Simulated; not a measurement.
# Preparing Li2Se (Fm-3m) as a host crystal, part 3 of 3

Before any defect goes in: Li2Se (Fm-3m) at rest, and how it screens a charge.

Plane-wave PAW DFT, PBE; relaxation of the host's cell and atoms; PAW set soft_1 (the session's first sound run).

So far, mean electronic dielectric tensor: step 3 (dielectric tensors of the host) 4.40.

## (7) Defect free supercell at the zone centre

Level of this step: plane-wave PAW DFT, PBE; single point of the defect-free host, a test of the k-point sampling; PAW set soft_1.

The supercell is run at the zone centre, to see how far that sampling misses the dense mesh.

System of this step: Li2Se (Fm-3m). The cell holds 48 atoms: 32 Li and 16 Se. Cell: a = 10.404 Å, b = 10.404 Å, c = 10.404 Å, α = 109.5°, β = 109.5°, γ = 109.5°.

Input file pristine.sampling_gamma/input.yaml:

```yaml
crystal:
  lattice:
    - [-6.0065248453, 6.0065248453, 6.0065248453]
    - [6.0065248453, -6.0065248453, 6.0065248453]
    - [6.0065248453, 6.0065248453, -6.0065248453]
  atoms:
    - { symbol: Li, position: [0.0, 0.0, 0.25] }
    - { symbol: Li, position: [0.0, 0.25, 0.0] }
    - { symbol: Li, position: [0.0, 0.5, 0.75] }
    - { symbol: Li, position: [0.0, 0.75, 0.5] }
    - { symbol: Li, position: [0.25, 0.0, 0.0] }
    - { symbol: Li, position: [0.25, 0.25, 0.75] }
    - { symbol: Li, position: [0.25, 0.5, 0.5] }
    - { symbol: Li, position: [0.25, 0.75, 0.25] }
    - { symbol: Li, position: [0.5, 0.0, 0.75] }
    - { symbol: Li, position: [0.5, 0.25, 0.5] }
    - { symbol: Li, position: [0.5, 0.5, 0.25] }
    - { symbol: Li, position: [0.5, 0.75, 0.0] }
    - { symbol: Li, position: [0.75, 0.0, 0.5] }
    - { symbol: Li, position: [0.75, 0.25, 0.25] }
    - { symbol: Li, position: [0.75, 0.5, 0.0] }
    - { symbol: Li, position: [0.75, 0.75, 0.75] }
    - { symbol: Li, position: [0.0, 0.0, 0.75] }
    - { symbol: Li, position: [0.0, 0.25, 0.5] }
    - { symbol: Li, position: [0.0, 0.5, 0.25] }
    - { symbol: Li, position: [0.0, 0.75, 0.0] }
    - { symbol: Li, position: [0.25, 0.0, 0.5] }
    - { symbol: Li, position: [0.25, 0.25, 0.25] }
    - { symbol: Li, position: [0.25, 0.5, 0.0] }
    - { symbol: Li, position: [0.25, 0.75, 0.75] }
    - { symbol: Li, position: [0.5, 0.0, 0.25] }
    - { symbol: Li, position: [0.5, 0.25, 0.0] }
    - { symbol: Li, position: [0.5, 0.5, 0.75] }
    - { symbol: Li, position: [0.5, 0.75, 0.5] }
    - { symbol: Li, position: [0.75, 0.0, 0.0] }
    - { symbol: Li, position: [0.75, 0.25, 0.75] }
    - { symbol: Li, position: [0.75, 0.5, 0.5] }
    - { symbol: Li, position: [0.75, 0.75, 0.25] }
    - { symbol: Se, position: [0.0, 0.0, 0.0] }
    - { symbol: Se, position: [0.0, 0.25, 0.75] }
    - { symbol: Se, position: [0.0, 0.5, 0.5] }
    - { symbol: Se, position: [0.0, 0.75, 0.25] }
    - { symbol: Se, position: [0.25, 0.0, 0.75] }
    - { symbol: Se, position: [0.25, 0.25, 0.5] }
    - { symbol: Se, position: [0.25, 0.5, 0.25] }
    - { symbol: Se, position: [0.25, 0.75, 0.0] }
    - { symbol: Se, position: [0.5, 0.0, 0.5] }
    - { symbol: Se, position: [0.5, 0.25, 0.25] }
    - { symbol: Se, position: [0.5, 0.5, 0.0] }
    - { symbol: Se, position: [0.5, 0.75, 0.75] }
    - { symbol: Se, position: [0.75, 0.0, 0.25] }
    - { symbol: Se, position: [0.75, 0.25, 0.0] }
    - { symbol: Se, position: [0.75, 0.5, 0.75] }
    - { symbol: Se, position: [0.75, 0.75, 0.5] }
basis:
  ecutwfc: 420
  xc_grid: 2
hamiltonian:
  xc: pbe
  pseudopotentials: { kind: paw, paw: { folder: soft_1 } }
kpoints:
  mp_grid: { grid: [1, 1, 1] }
scf:
  occupations: { method: fermi_dirac, width: 0.01 }
  max_iter: 100
  lower_state_search: "off"
checkpoint:
  write: "../pristine.sampling_gamma.run"
  compress: false
  write_wavefunctions: false
  write_every: 100000
```

Launch:

```
> dft run input.yaml --threads 8 --pin off --max-ram 17899MiB --backend cpu --events-out ev --progress --plain --runs-dir out
```

Numbers of over 12 decimals in the logs are rounded to 6 here.

Output:

```text
[...]
Crystal: 48 atoms, lattice volume = 866.822 Å³
Basis set: ecut = 420 eV, 16949 PW (Γ), exchange–correlation on 144×144×144 points (8 copies of the dense FFT grid, shifted against one another)
Bands: 224, of which v1, the nominal top of the filled ones, is band 176 counted from 1 (175 counted from 0)
Symmetry: 768 space group operations
[...]
k-points: 1
[...]
SCF iter   1: F=—  HF=-94115.517526 eV  |F-HF|=—  |Δ(HF+E_count)|=         —  Δρ=3.20e-2  dr2=5.04e0  ethr=3.10e-3  ⟨swp⟩=6.0  Hψ=829  notcnv=0  defer=12
[...]
SCF iter   4: F=—  HF=-94115.513578 eV  |F-HF|=—  |Δ(HF+E_count)|=   5.20e-2  Δρ=8.55e-4  dr2=7.28e-3  ethr=1.71e-5  ⟨swp⟩=2.0  Hψ=360  notcnv=0  defer=24
automatic band count: iteration 4 solves 204 bands in place of 224: the levels show a gap, and the empty bands left out lie too high to hold charge; the band table lists the bands solved (type scf.n_extra_bands for more)
SCF iter   5: F=—  HF=-94115.523827 eV  |F-HF|=—  |Δ(HF+E_count)|=   1.02e-2  Δρ=3.22e-4  dr2=1.19e-3  ethr=2.07e-6  ⟨swp⟩=2.0  Hψ=360  notcnv=0  defer=24
[...]
SCF iter   8: F=-94115.525718 eV  HF=-94115.525718 eV  |F-HF|=7.78e-8  |Δ(HF+E_count)|=   4.16e-6  Δρ=1.72e-6  dr2=2.01e-8  ethr=2.84e-11  ⟨swp⟩=3.0  Hψ=479  notcnv=0
SCF 1 converged in 8 iterations: F = -94115.525718 eV  dr2 = 2.01e-8
[...]
SCF converged after 8 iterations
Free energy (F): -94115.525718 eV
[...]
Internal energy: -94115.525718 eV  (E = F + TS)
E sigma→0 (E₀):  -94115.525718 eV
Fermi energy:    4.717631 eV
[...]
```

Run time: 1.6 s. Hardware: 8 threads of Intel Xeon at 2.60GHz (Ice Lake), shared host; peak memory 1 GiB.

## (8) Defect free supercell at the quarter point

The supercell is run at one point off the zone centre, to see how far that sampling misses the dense mesh.

pristine.sampling_quarter/input.yaml, as its differences from pristine.sampling_gamma/input.yaml of step 7:

```diff
@@ -61,3 +61,3 @@
 kpoints:
-  mp_grid: { grid: [1, 1, 1] }
+  mp_grid: { grid: [1, 1, 1], shift: [0.25, 0.25, 0.25] }
 scf:
@@ -67,3 +67,3 @@
 checkpoint:
-  write: "../pristine.sampling_gamma.run"
+  write: "../pristine.sampling_quarter.run"
   compress: false
```

Output:

```text
[...]
Crystal: 48 atoms, lattice volume = 866.822 Å³
Basis set: ecut = 420 eV, 16949 PW (Γ), exchange–correlation on 144×144×144 points (8 copies of the dense FFT grid, shifted against one another)
Bands: 224, of which v1, the nominal top of the filled ones, is band 176 counted from 1 (175 counted from 0)
Symmetry: 768 space group operations
[...]
k-points: 1
[...]
SCF iter   1: F=—  HF=-94116.288273 eV  |F-HF|=—  |Δ(HF+E_count)|=         —  Δρ=3.18e-2  dr2=4.91e0  ethr=3.10e-3  ⟨swp⟩=10.0  Hψ=1061  notcnv=0
[...]
SCF iter   8: F=-94116.231960 eV  HF=-94116.231960 eV  |F-HF|=6.93e-8  |Δ(HF+E_count)|=   4.96e-6  Δρ=1.73e-6  dr2=2.37e-8  ethr=2.84e-11  ⟨swp⟩=3.0  Hψ=568  notcnv=0
SCF 1 converged in 8 iterations: F = -94116.231960 eV  dr2 = 2.37e-8
[...]
SCF converged after 8 iterations
Free energy (F): -94116.231960 eV
[...]
Internal energy: -94116.231960 eV  (E = F + TS)
E sigma→0 (E₀):  -94116.231960 eV
Fermi energy:    5.267657 eV
[...]
```

Wall time 1.9 s (8 threads); peak memory 1.4 GiB.

## (9) Results

- primitive cell vectors, lengths: 4.247, 4.247, 4.247 Å
- electronic dielectric constant: 4.40
- static dielectric constant: 8.24
- gap on the k-mesh of the response run (PBEsol): 2.98 eV
- supercell relaxed in its symmetry less the displaced and relaxed one: 0.000 eV
- energy an atom at the zone centre alone less that on the dense mesh: 0.019 eV
- energy an atom at one point at (¼, ¼, ¼) less that on the dense mesh: 0.004 eV

What this shows: Step 5: The energy fell by 0.262 eV from the randomly displaced start; against the sites as typed, Li9 ends farthest off, by 0.01 Å, once the mean shift is taken out. The displaced cell ends within 0.01 eV of the symmetric one relaxed in its symmetry, so no lower structure shows in this supercell. The k-mesh can miss the band edges, so this gap is an upper bound at this level. All at zero temperature.

[Logs are printed without paths, hosts, clocks, repeated set-up lines and the standing remarks that a program may print on its own settings, such as how far it seeks lower states.]

[Hosts, paths, dates, database ids (printed as entryN), source tags and the programs' standing remarks are cut or masked in the printed files.]

[Runs of the host that timed out are not shown.]

[For some hosts the program warned that the k-mesh of the response run may be too coarse for force constants and the static dielectric constant; such warnings are not always shown.]
